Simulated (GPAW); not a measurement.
**O K ELNES/XANES of IrO2 (Pa-3) from DFT**

How does the O K edge of IrO2 (Pa-3) move when the bonds are compressed or stretched?

Main program and level: GPAW 26.7.0; X-ray absorption from dipole matrix elements to empty bands, plane-wave PAW LDA, without spin-orbit coupling.

## Step 1: The structure

The structure is cubic, space group Pa-3 (No. 205). Conventional cell: a = 4.903 Å, b = 4.903 Å, c = 4.903 Å, α = 90.00°, β = 90.00°, γ = 90.00°. Nearest to Ir lie 6 O at 2.01 Å. O has 3 Ir at 2.01 Å nearest. Farther neighbours and most contacts between anions are not listed.

Structure file:

```xyz
12
Lattice="4.9034 0.0000 0.0000 0.0000 4.9034 0.0000 0.0000 0.0000 4.9034" Properties=species:S:1:pos:R:3 pbc="T T T"
Ir    0.0000    0.0000    0.0000
Ir    0.0000    2.4517    2.4517
Ir    2.4517    0.0000    2.4517
Ir    2.4517    2.4517    0.0000
O     1.7155    1.7155    1.7155
O     3.1879    4.1672    0.7362
O     0.7362    3.1879    4.1672
O     4.1672    0.7362    3.1879
O     3.1879    3.1879    3.1879
O     1.7155    0.7362    4.1672
O     4.1672    1.7155    0.7362
O     0.7362    4.1672    1.7155
```

## Step 2: Ground state of the crystal

The ground state comes first: it tells whether the system has a gap, which decides how the excited electron is treated.

Contents of scf.py:

```python
import numpy as np
from ase import Atoms
from ase.parallel import parprint, paropen
from gpaw import GPAW, PW, FermiDirac, Mixer, MixerDif, setup_paths
from gpaw.test import gen
setup_paths.insert(0, '.')
gen('O', name='nch1s', xcname='LDA', corehole=(1, 0, 0), write_xml=True)
from gpaw.mpi import world
world.barrier()

atoms = Atoms('Ir4O8',
    cell=[[4.90337458, 0, 0],
     [0, 4.90337458, 0],
     [0, 0, 4.90337458]],
    scaled_positions=[[0, 0, 0],
     [0, 0.5, 0.5],
     [0.5, 0, 0.5],
     [0.5, 0.5, 0],
     [0.34986536, 0.34986536, 0.34986536],
     [0.65013464, 0.84986536, 0.15013464],
     [0.15013464, 0.65013464, 0.84986536],
     [0.84986536, 0.15013464, 0.65013464],
     [0.65013464, 0.65013464, 0.65013464],
     [0.34986536, 0.15013464, 0.84986536],
     [0.84986536, 0.34986536, 0.15013464],
     [0.15013464, 0.84986536, 0.34986536]],
    pbc=True)
atoms.calc = calc = GPAW(legacy_gpaw=True, mode=PW(500, force_complex_dtype=True), xc='LDA', setups={4: 'nch1s'},
    kpts={'size': (5, 5, 5), 'gamma': True}, occupations=FermiDirac(0.05),
    charge=0, mixer=Mixer(0.1, 5, 50), maxiter=150,
    convergence={'density': 0.0001, 'eigenstates': 1e-6}, txt='scf.txt')
energy = atoms.get_potential_energy() + calc.get_reference_energy()
ef = calc.get_fermi_level()
out = dict(energy=energy, fermi=ef, forces=atoms.get_forces().tolist())
parprint(f'all-electron energy {energy:.4f} eV, Fermi level {ef:.4f} eV')
ev = np.array([[calc.get_eigenvalues(k, s) for k in range(len(calc.get_ibz_k_points()))] for s in range(calc.get_number_of_spins())])
out['homo'], out['lumo'], out['counts'] = ev[ev < ef].max(), ev[ev > ef].min(), sorted(set((ev < ef).sum((0, 2)).tolist()))
out['filled'] = (ev[:, 0] < ef).sum(1).tolist()
import json
with paropen('out.json', 'w') as f:
    json.dump(out, f)
```

Started as:

```sh
$ OMP_NUM_THREADS=1 mpirun -n 4 gpaw python scf.py
```

Numbers of over 12 decimals in the logs are rounded to 6 here.

The log of the run:

```text
Input parameters:
  convergence: {density: 0.0001,
                eigenstates: 1e-06}
  kpts: {gamma: True,
         size: (5, 5, 5)}
  maxiter: 150
  mixer: {backend: pulay,
          beta: 0.1,
          method: separate,
          nmaxold: 5,
          weight: 50}
  mode: {ecut: 500.0,
         force_complex_dtype: True,
         name: pw}
  occupations: {fixmagmom: False,
                name: fermi-dirac,
                width: 0.05}
  setups: {4: nch1s}

Initialize ...

[... PAW data sets ...]

Reference energy: -1953072.216393  # eV

Spin-paired calculation

[... convergence settings ...]
Symmetries present (total): 3
  [... symmetry matrices ...]

125 k-points: 5 x 5 x 5 Monkhorst-Pack grid
23 k-points in the irreducible part of the Brillouin zone
       k-points in crystal coordinates                weights
   0:     0.00000000    0.00000000    0.00000000          1/125
   1:     0.20000000    0.00000000   -0.20000000          6/125
   2:     0.20000000    0.00000000    0.00000000          6/125
   3:     0.20000000    0.20000000   -0.20000000          6/125
   4:     0.20000000    0.20000000    0.00000000          6/125
   5:     0.20000000    0.20000000    0.20000000          2/125
   6:     0.40000000   -0.20000000   -0.40000000          6/125
   7:     0.40000000   -0.20000000   -0.20000000          6/125
   8:     0.40000000   -0.20000000    0.00000000          6/125
   9:     0.40000000   -0.20000000    0.20000000          6/125
          ...
  22:     0.40000000    0.40000000    0.40000000          2/125

Wave functions: Plane wave expansion
  Cutoff energy: 500.000 eV
  Number of coefficients (min, max): 2945, 3028
  Pulay-stress correction: 0.000000 eV/Ang^3 (de/decut=0.000000)
  Using FFTW library
  Wavefunction extrapolation:
    Improved wavefunction reuse through dual PAW basis

Occupation numbers: Fermi-Dirac:
  width: 0.0500  # eV

Eigensolver
   Davidson(niter=2)

Densities:
  Coarse grid: 27*27*27 grid
  Fine grid: 54*54*54 grid
  Total Charge: 0.000000

Density mixing:
  Method: separate
  Backend: pulay
  Linear mixing parameter: 0.1
  old densities: 5
  Width of damping distribution: 1.1
  Damping of long wavelength oscillations: 50

[... Hamiltonian set-up ...]
Number of atoms: 12
Number of atomic orbitals: 80
Number of bands in calculation: 69
Number of valence electrons: 108
Bands to converge: occupied

... initialized

Initializing position-dependent things.

Density initialized from atomic densities
Creating initial wave functions:
  69 bands from LCAO basis set

Positions:
   0 Ir     0.000000    0.000000    0.000000    ( 0.0000,  0.0000,  0.0000)
   1 Ir     0.000000    2.451687    2.451687    ( 0.0000,  0.0000,  0.0000)
   2 Ir     2.451687    0.000000    2.451687    ( 0.0000,  0.0000,  0.0000)
   3 Ir     2.451687    2.451687    0.000000    ( 0.0000,  0.0000,  0.0000)
   4 O      1.715521    1.715521    1.715521    ( 0.0000,  0.0000,  0.0000)
   5 O      3.187854    4.167208    0.736166    ( 0.0000,  0.0000,  0.0000)
   6 O      0.736166    3.187854    4.167208    ( 0.0000,  0.0000,  0.0000)
   7 O      4.167208    0.736166    3.187854    ( 0.0000,  0.0000,  0.0000)
   8 O      3.187854    3.187854    3.187854    ( 0.0000,  0.0000,  0.0000)
   9 O      1.715521    0.736166    4.167208    ( 0.0000,  0.0000,  0.0000)
  10 O      4.167208    1.715521    0.736166    ( 0.0000,  0.0000,  0.0000)
  11 O      0.736166    4.167208    1.715521    ( 0.0000,  0.0000,  0.0000)

Unit cell:
           periodic     x           y           z      points  spacing
  1. axis:    yes    4.903375    0.000000    0.000000    27     0.1816
  2. axis:    yes    0.000000    4.903375    0.000000    27     0.1816
  3. axis:    yes    0.000000    0.000000    4.903375    27     0.1816

  Lengths:   4.903375   4.903375   4.903375
  Angles:   90.000000  90.000000  90.000000

Effective grid spacing dv^(1/3) = 0.1816

iter:   1  -104.892522
iter:   2  -100.945407   -1.17  -1.12
iter:   3   -98.512639   -1.03  -1.26
iter:   4   -98.522961   -2.38  -1.56
iter:   5   -99.872528   -1.37  -1.56
iter:   6   -98.290912   -1.64  -1.43
iter:   7   -98.249292   -2.64  -2.41
iter:   8   -98.250699c  -3.92  -2.74
iter:   9   -98.243531c  -3.17  -2.74
iter:  10   -98.241169c  -4.83  -2.90
iter:  11   -98.240872c  -4.73  -3.26
iter:  12   -98.240847c  -6.34c -3.83
iter:  13   -98.240846c  -7.37c -4.04c

Converged after 13 iterations.

Dipole moment: (-0.000000, -0.000000, -0.000000) |e|*Ang

Energy contributions relative to reference atoms: (reference = -1953072.216393)

Kinetic:        +28.126692
Potential:      -28.251756
External:        +0.000000
XC:             -96.497039
Entropy (-ST):   -0.085441
Local:           -1.576023
SIC:             +0.000000
--------------------------
Free energy:    -98.283567
Extrapolated:   -98.240846

Showing only first 2 kpts
 Kpt  Band  Eigenvalues  Occupancy
  0    52      8.44154    2.00000
  0    53      9.81597    0.16818
  0    54      9.81598    0.16816
  0    55      9.81598    0.16816

  1    52      8.77974    2.00000
  1    53      9.50176    1.96017
  1    54      9.81498    0.17127
  1    55      9.90609    0.02983

Fermi level: 9.69657

No gap
No difference between direct/indirect transitions

Forces in eV/Ang:
  0 Ir   -0.00000   -0.00000   -0.00000
  1 Ir   -0.00000    0.00000    0.00000
  2 Ir    0.00000   -0.00000    0.00000
  3 Ir    0.00000    0.00000   -0.00000
  4 O    -0.08464   -0.08464   -0.08464
  5 O     0.08458   -0.08327    0.08332
  6 O     0.08332    0.08458   -0.08327
  7 O    -0.08327    0.08332    0.08458
  8 O     0.08464    0.08464    0.08464
  9 O    -0.08458    0.08327   -0.08332
 10 O    -0.08332   -0.08458    0.08327
 11 O     0.08327   -0.08332   -0.08458
Scalar-relativistic atomic LDA calculation for O (Oxygen, Z=8)
Core hole in 1s state (1s occupation: 2.0)
300 radial gridpoints.
|------------------------------------------------|
|------------------------------------------------|
[... the atom generator's iteration count ...]

Energy contributions:
-------------------------
Kinetic:      +74.266897
XC:            -7.772280
Potential:   -141.018865
-------------------------
Total:        -74.524248

state      eigenvalue         ekin         rmax
-----------------------------------------------
1s^2.0 :   -18.772897    28.821965        0.130
2s^2.0 :    -0.872866     3.204810        0.874
2p^4.0 :    -0.337925     2.553337        0.813
-----------------------------------------------
(units: Bohr and Hartree)

Generating PAW setup
Kinetic energy of the core from tauc = 57.689706
Cutoffs:
rc(s)=1.300
rc(p)=1.130
rc(d)=1.170
rc(vbar)=1.300
rc(comp)=1.260
rc(nct)=1.300

Kinetic energy of the core states: 57.643930
Charge: 0.0
Core electrons: 2.0
Valence electrons: 6.0
Pseudo-core charge: 0.000776
Shape function alpha=6.299
Pseudo-electron charge 5.666261
state    eigenvalue         norm
--------------------------------
2s(2) :    -0.872866     1.079797
*s    :     0.127134
2p(4) :    -0.337925     0.876472
*p    :     0.662075
*d    :     0.000000
--------------------------------

Diagonalizing with gridspacing h=0.050

state   all-electron     PAW
-------------------------------
2s:      -0.872866    -0.873954
2p:      -0.337925    -0.341740
*d:                    0.050276
*f:                    0.077289
-------------------------------
all-electron energy -1953170.4572 eV, Fermi level 9.6966 eV
```

Run time: 21 s. Hardware: 4 MPI ranks of Intel Xeon 6975P-C (Granite Rapids), shared host; peak memory 0.25 GiB; 84 s of CPU time.

The mesh shows no gap, so the system is treated as a metal and the core electron is put at the Fermi level (neutral cell).

## Step 3: Reference energy of the cell

The photon energy needs a difference of total energies, so the cell and mesh of the coming hole run are first run without a hole.

scf.py: that of step 2 with these lines changed.

```diff
@@ -28,3 +28,3 @@
 atoms.calc = calc = GPAW(legacy_gpaw=True, mode=PW(500, force_complex_dtype=True), xc='LDA', setups={4: 'nch1s'},
-    kpts={'size': (5, 5, 5), 'gamma': True}, occupations=FermiDirac(0.05),
+    kpts={'size': (5, 5, 5), 'gamma': True}, occupations=FermiDirac(0.1),
     charge=0, mixer=Mixer(0.1, 5, 50), maxiter=150,
```

The log of the run:

```text
Input parameters:
  convergence: {density: 0.0001,
                eigenstates: 1e-06}
  kpts: {gamma: True,
         size: (5, 5, 5)}
  maxiter: 150
  mixer: {backend: pulay,
          beta: 0.1,
          method: separate,
          nmaxold: 5,
          weight: 50}
  mode: {ecut: 500.0,
         force_complex_dtype: True,
         name: pw}
  occupations: {fixmagmom: False,
                name: fermi-dirac,
[...]
2s(2) :    -0.872866     1.079797
*s    :     0.127134
2p(4) :    -0.337925     0.876472
*p    :     0.662075
*d    :     0.000000
--------------------------------

Diagonalizing with gridspacing h=0.050

state   all-electron     PAW
-------------------------------
2s:      -0.872866    -0.873954
2p:      -0.337925    -0.341740
*d:                    0.050276
*f:                    0.077289
-------------------------------
all-electron energy -1953170.4742 eV, Fermi level 9.6905 eV
[key lines of the parts left out:]
Converged after 14 iterations.
Dipole moment: (-0.000000, -0.000000, -0.000000) |e|*Ang
Free energy:    -98.398461
Fermi level: 9.69053
```

It took 22 s on 4 MPI ranks; peak memory 0.25 GiB.

Reference energy: -1953170.474 eV with the cores included.

[end of part 1 of 4]

[Banner, clock and machine lines of the logs are left out without a mark of their own.]

[Logs are printed without paths, hosts, clocks, repeated set-up lines and the standing remarks that a program may print on its own settings, such as how far it seeks lower states.]

[Hosts, paths, dates, database ids (printed as entryN), source tags and the programs' standing remarks are cut or masked in the printed files.]

[Lists of maxima count a maximum above −3 eV only where it reaches 4 % of the highest in the window and stands out from its surroundings by 2 % of it (1.5 % where it reaches 55 %); shoulders and weaker maxima are passed over, and of the rest the first, up to two pre-edge ones and the few strongest are named.]
